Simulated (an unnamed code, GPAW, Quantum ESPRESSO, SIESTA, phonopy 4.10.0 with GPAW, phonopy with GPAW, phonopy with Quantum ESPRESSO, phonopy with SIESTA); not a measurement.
## Si: vibrational entropy S against temperature, fitted and tested on a withheld row

The database entry behind the starting cell differs from later determinations by our own check (about 0.1 % short), so it need not match the best structure at ambient conditions.

System: Si, 2 Si in the cell, space group Fd-3m. Cell as run: a = 3.823, b = 3.823, c = 3.823 Å, angles 60.0, 60.0, 60.0°, 2 atoms.

Method: DFT LDA, scalar-relativistic, plane waves, GPAW PAW setups (phonopy 4.10.0 with GPAW 26.7.0). Settings shared by all rows: cutoff 500 eV, smearing width 0.01 eV, 5×5×5 k-mesh, own relaxed cell on, 2×2×2 supercell, displacement 0.01 Å, n displaced cells 1. These are harmonic frequencies at zero temperature: anharmonic shifts and linewidths and thermal expansion are left out. The q mesh stands for a supercell only 7.6 Å across, so branches between the solved wavevectors are rough.

Harmonic thermodynamic functions per atom, summed by phonopy over a mesh off the zone centre; melting is ignored.

Results; the value marked ? is withheld:

```csv
temperature (K),vibrational entropy S (J/mol-atom/K)
0,0.00
50,1.44
100,5.19
200,13.25
300,?
400,26.48
500,31.46
600,35.68
700,39.32
800,42.52
900,45.36
1000,47.92
```

What vibrational entropy S should the row at temperature = 300 K hold? Fit a suitable law to the other rows.

**Law.** At high temperature the harmonic entropy is S = 3R [ln(T/θ₀) + 1] + b/T², with kθ₀ the geometric mean of ħω, so S − 3R ln T is a straight line in 1/T² (3R = 24.943 J/(mol K), T in K). Only rows from 300 K up are used. In symbols, S − 3R ln T = c0 + c1 (10⁴/T²), with vibrational entropy S in J/mol-atom/K.

**Fit.** Least squares on 7 rows: the means are 0.026951 for 10⁴/T² and -123.915 for S − 3R ln T; the sums about the means are Sxx = 0.00210642 and Sxy = 0.0567392. So c1 = Sxy/Sxx = 26.9363 and c0 = -123.915 − c1 × 0.026951 = -124.641.

```csv
temperature (K),10⁴/T²,S − 3R ln T,computed,fit,computed − fit
400,0.0625,-122.9675,26.48,26.490,-0.010
500,0.04,-123.5535,31.46,31.450,0.010
600,0.027778,-123.8812,35.68,35.668,0.012
700,0.020408,-124.0862,39.32,39.315,0.005
800,0.015625,-124.2169,42.52,42.517,0.003
900,0.012346,-124.3149,45.36,45.366,-0.006
1000,0.01,-124.3829,47.92,47.931,-0.011
```

The intercept is 3R (1 − ln θ₀), so θ₀ = exp(1 − c0/3R) = 402 K, or 280 cm⁻¹.

**Prediction.** At temperature = 300 K, 10⁴/T² = 0.11111, the fit gives S − 3R ln T = -121.6481, so the law predicts 20.624 J/mol-atom/K. The computed value is 20.48 J/mol-atom/K, 0.144 below the prediction (0.7 % of it). The row lies beyond the fitted rows, so this is an extrapolation.

So the prediction fails: the law follows the fitted rows but not this one.

Cost of the run (GPAW, forces on displaced supercells, LDA, Si, 2 atoms in the unit cell, k-mesh 5×5×5, supercell 2×2×2): 85 s of wall time on 4 MPI ranks of Arm Neoverse V2, shared host.

[Host names and launcher messages were left out of these logs when they were recorded.]

[Logs are printed without paths, hosts, clocks, repeated set-up lines and the standing remarks that a program may print on its own settings, such as how far it seeks lower states.]

[Hosts, paths, dates, database ids (printed as entryN), source tags and the programs' standing remarks are cut or masked in the printed files.]

[This study's Quantum ESPRESSO runs used version 7.5.]
